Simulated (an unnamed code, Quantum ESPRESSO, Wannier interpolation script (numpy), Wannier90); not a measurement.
# FeNi: anisotropy of the anomalous Hall effect, part 2 of 2

The moments of FeNi are set along different axes. Does the Hall vector follow them, and does its size change?

unnamed code; PBE, plane waves, spinors with spin–orbit coupling; Wannier interpolation.

So far. Step 5 (Self-consistent run, the unnamed code): The run ends ferromagnetic, in the typed pattern. Step 6 (Overlaps and projections): The run wrote the overlaps, projections and energies for the next step.

### Step 7. Interpolation on dense meshes

Level of this step: Wannier interpolation of PBE plane-wave DFT on spinors with spin-orbit coupling, norm-conserving fully relativistic potentials; rigid bands, intrinsic parts; majority spin along the axis (Wannier interpolation script (numpy)).

The script again builds its own model from the overlaps and sums it.

The input, berry.in:

```
seed = w
model = projections
fermi_energy = 18.36891
temperature = 300
threads = 2
electrons = 18
moments = 2.583 0.000 0.000  0.750 -0.000 -0.000
meshes = 12 12 12  30 30 30  42 42 42
reduce_mesh = true
outer_window = 9.33 64.16
frozen_window = 9.33 21.37
subspace_iterations = 15
spread_steps = 150
start = atomic
l_leaves_out = 2 5  # p shells of the metals
broadening = 0.1
plane = -0.0 -0.5 -0.5  0 1 0  0 0 1
plane_points = 61
node_window = 0.2
node_mesh = 14
tight_binding_limit = true
bands_file = bands.tsv
path = 0 0 0  0.5 0.5 0.5  0.8127339 0.1872661 0.5  0.5 -0.1872661 0.1872661  0.5 -0 0  0 0 0
check_window = 1.5
```

Run with:

```sh
$ python berry.py berry.in
```

The log of the run:

```text
Wannier interpolation of Berry-phase quantities

 bands 86, functions 36, k-points 216 (6 6 6), neighbours 8
 states in the outer window: 54 to 69; frozen: 20 to 24
 subspace: Omega_I = 20.8298 A^2 after 15 iterations; least singular value of the projections 7.65e-02; spread descent 45 steps; share on the trial orbitals 0.9926
 total spread 33.9890 A^2
   n      centre (A)                     spread (A^2)
   1    0.0000    0.0000    0.0000     1.4185
   2    0.0000    0.0000    0.0000     1.4185
   3    0.0000    0.0000    0.0000     1.6981
   4    0.0000    0.0000    0.0000     1.6981
   5    0.0000    0.0000    0.0000     1.6821
   6    0.0000    0.0000    0.0000     1.6821
[...]
sums are averaged over 4 operations of the point group (0 with time reversal)
 Fermi level of the model for 18 electrons at 300 K: 18.3800 eV (+11 meV from the typed one)

 bands on the path within 1.5 eV of the Fermi level: miss against the run's own, r.m.s. 4.9 meV, largest 46 meV (1089 levels)
 model ready after 32 s

 anomalous Hall conductivity at the Fermi level (S/cm)
   mesh            T = 0: yz          zx          xy    |  T: yz          zx          xy       seconds   points summed
   12   12   12       -582.7         0.0         0.0  |      -502.2         0.0         0.0       2.4      1728
   30   30   30      -1294.1         0.0         0.0  |      -587.7         0.0         0.0      11.4      8424
   42   42   42       -241.4         0.0         0.0  |      -382.4         0.0         0.0      28.3     21600
 mesh 12 12 12: spin Hall z:xy x:yz y:zx     586.5    -139.2     193.8; orbital    1998.2    1850.2    1411.1; Nernst  -0.009   0.000   0.000
 mesh 30 30 30: spin Hall z:xy x:yz y:zx    1085.1    -169.0     258.8; orbital    1984.2    1715.8    1521.5; Nernst   0.813   0.000   0.000
 mesh 42 42 42: spin Hall z:xy x:yz y:zx     992.2     -63.9     268.8; orbital    2022.3    1763.8    1513.9; Nernst   0.977   0.000   0.000
 without the off-diagonal position elements, mesh 30 30 30, at T:      -584.0         0.0         0.0
 largest part removed by the averaging on the shifted mesh 12 12 12 (noise of model and mesh): ahc 133, shc 238, ohc 95

 at the Fermi level, T = 300 K: states below 18.000, density of states 1.577 /eV a cell
 anomalous Nernst conductivity yz zx xy (A/(m K)):     0.977     0.000     0.000
 plasma energies xx yy zz (eV):    6.498    6.526    5.362
 spin moment of the model (muB):    3.309    0.000    0.000
 orbital moment about the atoms (muB):   0.1093   0.0000   0.0000
 spin Hall conductivity ((hbar/e) S/cm); rows current, columns field
   x        67.4        0.0        0.0
             0.0      -62.3      -63.9
             0.0       38.9       -1.6
   y         0.0      180.6     -891.6
           203.5        0.0        0.0
           268.8        0.0        0.0
   z         0.0      992.2       27.1
          -949.6        0.0        0.0
             1.9        0.0        0.0
 orbital (atom-centred) Hall conductivity ((hbar/e) S/cm); rows current, columns field
   x       361.3        0.0        0.0
             0.0     -351.9     1763.8
             0.0    -1478.6      -20.6
   y         0.0     -347.8    -1782.7
          -369.0        0.0        0.0
          1513.9        0.0        0.0
   z         0.0     2022.3       -9.4
         -2031.4        0.0        0.0
             8.8        0.0        0.0
[...]
curvature map on 61 x 61 points: largest |Omega| x y z (A^2)      149.8      123.9      284.9

 touching points of neighbouring bands within 0.2 eV: 40 found (29 s; the search isn't exhaustive)
    k (fractional)              lower band  E-EF (eV)  Chern number
   0.4980  -0.4980  -0.5000       21       0.170 line or unresolved
  -0.3454  -0.3454   0.0121       18      -0.188 line or unresolved
   0.4870   0.2750   0.3664       19      -0.156 line or unresolved
   0.2750   0.4870   0.3664       19      -0.156 line or unresolved
   0.2865   0.3327   0.4780       19      -0.098 line or unresolved
   0.3327   0.2865   0.4780       19      -0.098 line or unresolved
   0.2984   0.2984  -0.1313       18       0.072 line or unresolved
  -0.2923   0.1405  -0.0817       18       0.063 line or unresolved
   0.1405  -0.2923  -0.0817       18       0.063 line or unresolved
  -0.0872   0.1424   0.3547       18       0.153 line or unresolved
   0.1424  -0.0872   0.3547       18       0.153 line or unresolved
  -0.1676   0.2866   0.2865       18       0.145       +1
   0.2866  -0.1676   0.2865       18       0.145       -1
  -0.1424   0.0872  -0.3547       18       0.153 line or unresolved
   0.0872  -0.1424  -0.3547       18       0.153 line or unresolved
  -0.4295   0.4295   0.5000       20      -0.010 line or unresolved
   0.4295  -0.4295   0.5000       20      -0.010 line or unresolved
   0.0656  -0.3041  -0.0915       19       0.030 line or unresolved
  -0.3041   0.0656  -0.0915       19       0.030 line or unresolved
   0.0405   0.2088  -0.2310       18       0.119 line or unresolved
   0.2088   0.0405  -0.2310       18       0.119 line or unresolved
  -0.2088  -0.0405   0.2310       18       0.119 line or unresolved
  -0.0405  -0.2088   0.2310       18       0.119 line or unresolved
   0.2923  -0.1405   0.0817       18       0.063 line or unresolved
  -0.1405   0.2923   0.0817       18       0.063 line or unresolved
   0.2296   0.2296   0.3690       20       0.120 line or unresolved
   0.2957   0.2957   0.4566       19      -0.079 line or unresolved
  -0.2581  -0.2581   0.3409       18       0.038 line or unresolved
  -0.2502   0.3539  -0.2506       18      -0.016       +1
   0.3539  -0.2502  -0.2506       18      -0.016       -1
  -0.4870  -0.2750  -0.3664       19      -0.156 line or unresolved
  -0.2750  -0.4870  -0.3664       19      -0.156 line or unresolved
  -0.3327  -0.2865  -0.4780       19      -0.098 line or unresolved
  -0.2865  -0.3327  -0.4780       19      -0.098 line or unresolved
   0.3041  -0.0656   0.0915       19       0.030 line or unresolved
  -0.0656   0.3041   0.0915       19       0.030 line or unresolved
   0.2456   0.2456  -0.3469       17      -0.003 line or unresolved
   0.3324  -0.0501   0.4161       17       0.039 line or unresolved
  -0.0501   0.3324   0.4161       17       0.039 line or unresolved
   0.2654  -0.2136   0.2656       17       0.157 line or unresolved

 done after 118 s
```

Run time: 2 min. Hardware: 2 threads of Arm Neoverse V2, shared host; peak memory 0.98 GiB.

The model follows the run's bands within 1.5 eV of the Fermi energy to 4.9 meV r.m.s. and 46 meV at worst, inside the 50 and 400 meV that were set as limits.

On the meshes from coarse to fine the Hall conductivity along the spin axis at 300 K reads -502, -588 and -382 S/cm. The last step changes it by about 54 %, so the sum is not converged.

On the meshes from coarse to fine the spin Hall component x:yz at 300 K reads -139, -169 and -64 (hbar/e) S/cm. The last step changes it by about 164 %, so the sum is not converged.

T = 300 K, mesh [42, 42, 42]. Table of anomalous Hall conductivity, yz by shift of the Fermi energy, zero at the neutral filling:

```tsv
shift of the Fermi energy (eV)	anomalous Hall conductivity, yz (S/cm)
-1.50	267
-1.40	-92.3
-1.30	-1101
-1.20	-1683
-1.10	-2066
-1.00	-2544
-0.90	-1723
-0.80	-1420
-0.65	-886
-0.55	-633
-0.45	-472
-0.35	-213
-0.25	-70.6
-0.15	-171
-0.05	-337
0.00	-382
0.05	-451
0.15	-948
0.25	-196
0.35	-157
0.45	-253
0.55	-224
0.65	-219
0.80	-365
0.90	-174
1.00	34.8
1.10	-8.5
1.20	-33.8
1.30	57.1
1.40	-128
1.50	-268
```

T = 300 K, mesh [42, 42, 42]. The spin Hall conductivity, x:yz by shift of the Fermi energy, zero at the neutral filling:

shift of the Fermi energy (eV), spin Hall conductivity, x:yz ((hbar/e) S/cm) and a bar from the least value:
```
    -1.50        -92 ######
    -1.40       -210 ###
    -1.30       -344 
    -1.20       -158 #####
    -1.10        253 ###############
    -1.00        840 ##############################
    -0.90        784 #############################
    -0.80        553 #######################
    -0.65        259 ###############
    -0.55        344 #################
    -0.45        254 ###############
    -0.35        105 ###########
    -0.25          9 #########
    -0.15        -28 ########
    -0.05        -79 #######
     0.00        -64 #######
     0.05        -66 #######
     0.15         36 ##########
     0.25         41 ##########
     0.35         47 ##########
     0.45         34 ##########
     0.55         44 ##########
     0.65         25 #########
     0.80        -28 ########
     0.90         19 #########
     1.00        110 ###########
     1.10        101 ###########
     1.20         51 ##########
     1.30         83 ###########
     1.40         42 ##########
     1.50          8 #########
```

### Step 8. The runs together

```tsv
run	Hall conductivity along the spin axis (S/cm)	miss along the path near the Fermi energy, r.m.s. (eV)	Hall vector (S/cm)
spin along (0.00, 0.00, 1.00)	-582	0.00480	(0, 0, -582)
spin along (1.00, 0.00, 0.00)	-382	0.00486	(-382, 0, 0)
```

### Step 9. Summary of results

```json
{"Hall conductivity along the spin axis, spin along (0.00, 0.00, 1.00)": "-582 S/cm, in doubt", "Hall conductivity along the spin axis, spin along (1.00, 0.00, 0.00)": "-382 S/cm, in doubt"}
```

In words: The part along the spin axis is -582 and -382 S/cm for the axes in turn; the spread, 200, is no larger than the last mesh step of the sums (205), so no anisotropy is resolved. In doubt for spin along (0.00, 0.00, 1.00): the Hall value (not converged in the mesh) and the spin Hall value (not converged in the mesh; on the coarsest mesh the averaging over the point group removed a part that isn't small against it). In doubt for spin along (1.00, 0.00, 0.00): the Hall value (not converged in the mesh) and the spin Hall value (not converged in the mesh; on the coarsest mesh the averaging over the point group removed a part that isn't small against it). The key l_leaves_out is set in some of the runs alone, so the orbital Hall values in their logs rest on different operators. Some of the Wannier steps also ran the program's own minimisation, which isn't used in the sums. The free energy is lowest for spin along (1.00, 0.00, 0.00), by 0.055 meV a cell; on these meshes that difference is a rough guide at best. Only the intrinsic part is computed; wherever there are carriers, scattering adds side-jump and skew parts of either sign. The typed magnetic state was kept; it was not shown to be the lowest, and a real sample may order otherwise. The cell comes from a database of computed structures and need not be a phase that has been made.

[Logs and program files are shortened in this print: banners, set-up blocks, solver, clock and traceback lines can be left out without a mark of their own.]

[Logs are printed without paths, hosts, clocks, repeated set-up lines and the standing remarks that a program may print on its own settings, such as how far it seeks lower states.]

[Hosts, paths, dates, database ids (printed as entryN), source tags and the programs' standing remarks are cut or masked in the printed files.]

[Where a cell is said to come from a database of computed structures, the database is the Materials Project.]

[Lattice constants of own cells that a recipe calls measured were typed without a cited source.]

[This study's Quantum ESPRESSO runs used version 7.5.]
